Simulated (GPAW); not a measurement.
**WO3 (P4/nmm): changed settings of a GW run in GPAW**

What do changed inputs do to GW on WO3 (P4/nmm)?

Program: GPAW 26.7.0. Level of theory: LDA and many-body steps on it, plane waves. Results are calculated unless marked as measured.

The database entry behind the starting cell lists a temperature of 1200 K, so it need not match the best structure at ambient conditions.

### 1. Set-up

The structure is tetragonal, space group P4/nmm (No. 129). The conventional cell has a = 5.303 Å, b = 5.303 Å, c = 3.935 Å, α = 90.00°, β = 90.00°, γ = 90.00°. Nearest to W lie 6 O at 1.73 to 2.21 Å. Nearest to O lie 2 W at 1.89 Å. Nearest to O lie 2 W at 1.73 to 2.21 Å. Farther neighbours and most contacts between anions are not listed.

Coordinates:

```cif
data_structure
_symmetry_space_group_name_H-M 'P 1'
_symmetry_Int_Tables_number 1
_cell_length_a 5.3031
_cell_length_b 5.3031
_cell_length_c 3.9348
_cell_angle_alpha 90.000
_cell_angle_beta 90.000
_cell_angle_gamma 90.000
_cell_volume 110.66
loop_
_atom_site_label
_atom_site_type_symbol
_atom_site_fract_x
_atom_site_fract_y
_atom_site_fract_z
_atom_site_occupancy
W1 W 0.50000 0.00000 0.93360 1
W2 W 0.00000 0.50000 0.06640 1
O3 O 0.25000 0.75000 0.00000 1
O4 O 0.75000 0.75000 0.00000 1
O5 O 0.75000 0.25000 0.00000 1
O6 O 0.25000 0.25000 0.00000 1
O7 O 0.50000 0.00000 0.49400 1
O8 O 0.00000 0.50000 0.50600 1
```

The cell and positions come from the Crystallography Open Database and are kept as given unless a step says otherwise. Spin-orbit coupling is left out unless a step names it.

### 2. Base

This step: GPAW 26.7.0; G0W0 on LDA, plane waves, PAW.

G0W0 replaces the xc potential by the self-energy, built once from these orbitals. Only a window of levels is corrected, while the sums run over the empty bands that the input names.

run.py reads:

```python
import json
import numpy as np
from gpaw.mpi import world
from gpaw.response.g0w0 import G0W0

gw = G0W0('full.gpw',
    filename='gw',
    kpts=[0, 2],
    bands=(30, 34),
    ecut=39,
    nbands=61,
    integrate_gamma='WS',
    ppa=True)
gw.calculate()
res = {mode: {k: v for k, v in r.items() if k != 'sigma_eskwn'}
       for mode, r in gw.all_results.items()}

if world.rank == 0:
    with open('result.json', 'w') as f:
        json.dump(res, f, default=lambda x: x.tolist())
```

Run with:

```bash
$ mpirun -n 4 gpaw python run.py
```

Numbers of over 12 decimals in the logs are rounded to 6 here.

The log of the run:

```text
Using integrator: PointIntegrator
FrequencyGridDescriptor(from 0.000+0.000j to 0.000+27.211j eV, 2 points)
Nonperiodic BCs:  [False False False]
Using integrator: PointIntegrator
FrequencyGridDescriptor(from 0.000+0.000j to 0.000+27.211j eV, 2 points)
Nonperiodic BCs:  [False False False]
  ___  _ _ _
 |   || | | |
 | | || | | |
 |__ ||_____|
 |___|

BZ k-points: Symmetries present (total): 8

  [... matrices ...]
16 k-points: 2 x 2 x 4 Monkhorst-Pack grid + [1/4,1/4,1/8]
9 k-points in the irreducible part of the Brillouin zone
       k-points in crystal coordinates                weights
   0:     0.00000000    0.00000000    0.00000000          1/16
   1:     0.00000000    0.00000000    0.25000000          2/16
   2:     0.00000000    0.00000000    0.50000000          1/16
   3:     0.50000000    0.00000000    0.00000000          2/16
   4:     0.50000000    0.00000000    0.25000000          4/16
   5:     0.50000000    0.00000000    0.50000000          2/16
   6:     0.50000000    0.50000000    0.00000000          1/16
   7:     0.50000000    0.50000000    0.25000000          2/16
   8:     0.50000000    0.50000000    0.50000000          1/16

Distributing spins, k-points and bands (1 x 2 x 4) over 4 processes
Number of blocks: 1

Quasi particle states:
k-points (IBZ indices): [0, 2]
Band range: (30, 34)
  [... matrices ...]
Computational parameters:
Plane wave cut-off: 39 eV
Number of bands: 61
Coulomb cutoff: None
Broadening: 0.1 eV

fxc modes: GW
Kernel: RPA
Using Godby-Needs plasmon-pole approximation:
  Fitting energy: i*E0, E0 = 1.000 Hartree
Summing all q:

Calculating screened Coulomb potential
No Coulomb truncation
FrequencyGridDescriptor(from 0.000+0.000j to 0.000+27.211j eV, 2 points)
Removing empty qpoint cache files...

Calculating chi0 body with:
    Ground state adapter containing:
    Number of spins: 1
    Number of kpoints: 16
    Number of irreducible kpoints: 9
    Number of completely occupied states: 32
    Number of partially occupied states: 32
    Occupied states memory: 10.546875 M / cpu

    Linear response parametrization:
    q_c: [0.0, 0.0, 0.0]
    Number of frequency points: 2
    Planewave cutoff: 39.0
    Number of bands: 61
    Number of planewaves: 65
    Broadening (eta): 1e-06
    comm.size: 4
    kncomm.size: 4
    blockcomm.size: 1

    Memory estimate of potentially large arrays:
        chi0_wGG: 0.128937 M / cpu
Integrating chi0 body.

Symmetries of q_c:
    Direct symmetries (Uq -> q): 8
    Indirect symmetries (TUq -> q): 8
In total 16 allowed symmetries.

  [... matrices ...]
9 groups of equivalent kpoints. 43.75% reduction.

Integral kind: response function
Integrating chi0 head and wings.

Symmetries of q_c:
    Direct symmetries (Uq -> q): 8
    Indirect symmetries (TUq -> q): 8
In total 16 allowed symmetries.

  [... matrices ...]
9 groups of equivalent kpoints. 43.75% reduction.

Integral kind: response function wings

Calculating chi0 body with:
    Ground state adapter containing:
    Number of spins: 1
    Number of kpoints: 16
    Number of irreducible kpoints: 9
    Number of completely occupied states: 32
    Number of partially occupied states: 32
    Occupied states memory: 10.546875 M / cpu

    Linear response parametrization:
[... the further q-points ...]

Results:
f:      Occupation numbers
eps:     KS-eigenvalues [eV]
vxc:     KS vxc [eV]
exx:     Exact exchange [eV]
sigma:   Self-energies [eV]
dsigma:  Self-energy derivatives
Z:       Renormalization factors
qp:      QP-energies [eV]

k-point 0 (0): (0.000, 0.000, 0.000)                GW
band       f     eps     vxc     exx   sigma  dsigma       Z      qp
                                                                   GW
  30   1.000   1.712 -21.137 -26.019   5.128  -0.326   0.754   1.897
  31   1.000   2.892 -21.675 -26.626   5.292  -0.325   0.755   3.149
  32   0.000   3.386 -20.522 -14.987  -3.034  -0.237   0.808   5.408
  33   0.000   4.409 -20.579 -15.528  -2.625  -0.244   0.804   6.360

k-point 1 (2): (0.000, 0.000, 0.500)                GW
band       f     eps     vxc     exx   sigma  dsigma       Z      qp
                                                                   GW
  30   1.000   2.531 -21.526 -26.208   5.069  -0.325   0.755   2.823
  31   1.000   2.904 -21.690 -26.643   5.293  -0.325   0.755   3.160
  32   0.000   3.400 -20.498 -14.952  -3.042  -0.237   0.808   5.424
  33   0.000   6.751 -23.043 -17.274  -2.993  -0.275   0.785   8.928
```

Elapsed: 14 s, on 4 MPI ranks of Arm Neoverse V2, shared host; peak memory 1.5 GiB; 57 s of CPU time.

Numbers from this step:

```
G0W0 gap on the points computed              : 2.248 eV
least direct G0W0 gap on the computed points : 2.259 eV
Z at the valence top                         : 0.7548
Z at the conduction bottom                   : 0.8084
starting gap on the mesh                     : 0.4828 eV
k of the valence top                         : 0, 0, 0.5
k of the conduction bottom                   : 0, 0, 0
```

The gap on the mesh goes from 0.48 eV to 2.25 eV, a correction of +1.76 eV.

### 3. Unknown kernel

This step: G0W0 with a vertex from the B3LYP kernel on LDA, plane waves, PAW.

run.py: that of step 2 with these lines changed.

```diff
@@ -9,6 +9,7 @@
     bands=(30, 34),
-    ecut=39,
-    nbands=61,
+    ecut=52,
+    nbands=94,
     integrate_gamma='WS',
-    ppa=True)
+    ppa=True,
+    xc='B3LYP')
 gw.calculate()
```

Run with:

```bash
$ mpirun -n 4 gpaw python run.py
```

The log of the run:

```text
Using integrator: PointIntegrator
FrequencyGridDescriptor(from 0.000+0.000j to 0.000+27.211j eV, 2 points)
Nonperiodic BCs:  [False False False]
Using integrator: PointIntegrator
FrequencyGridDescriptor(from 0.000+0.000j to 0.000+27.211j eV, 2 points)
Nonperiodic BCs:  [False False False]

--- the script ended with ---
AttributeError: 'XCFlags' object has no attribute 'xc'
```

Run time: 12 s. Hardware: 4 MPI ranks; peak memory 0.61 GiB.

The run stopped with an error after 12 s.

The program's words: AttributeError: 'XCFlags' object has no attribute 'xc'

The fault put into this input: unknown kernel.

### 4. Side by side

Times are wall times on 4 MPI ranks of Arm Neoverse V2, shared host, good to a factor of about two.

```csv
run,mesh,bands,screening cutoff (eV),DFT gap (eV),gap on the mesh (eV),direct (eV),time
base,2×2×4,61,39,0.483,2.248,2.259,14 s
```

### 5. What came out

- base: 2.248 eV
- known limits: not at the basis limit; no spin-orbit coupling; coarse k mesh

**Reading.** Bands and cutoff are finite, so the gap is not at the basis limit. The miss can reach some tenths of an eV and take either sign; the mesh is an error of its own. These stock PAW sets were not made for GW; the filled d or f shell of W lies in the frozen core, which bears on start and correction. In the G0W0 run levels were corrected at 2 k points alone, so a gap called «on the mesh» is the least over those, and an edge elsewhere would be missed. The 2×2×4 mesh is coarse for this cell, which bears on the long-range parts of exchange and screening. Mesh or cutoff lie under what a gap needs, so these runs test behaviour and cost; their gaps are not to be quoted. The many-body steps are scalar-relativistic: spin-orbit coupling is not in them.

[Paths, hosts, dates, memory and timing lines, banners, echoed tables and standing remarks are left out of the program output.]

[Logs are printed without paths, hosts, clocks, repeated set-up lines and the standing remarks that a program may print on its own settings, such as how far it seeks lower states.]

[Runs of the session that timed out or met a known fault of the program may be left out.]

[Hosts, paths, dates, database ids (printed as entryN), source tags and the programs' standing remarks are cut or masked in the printed files.]
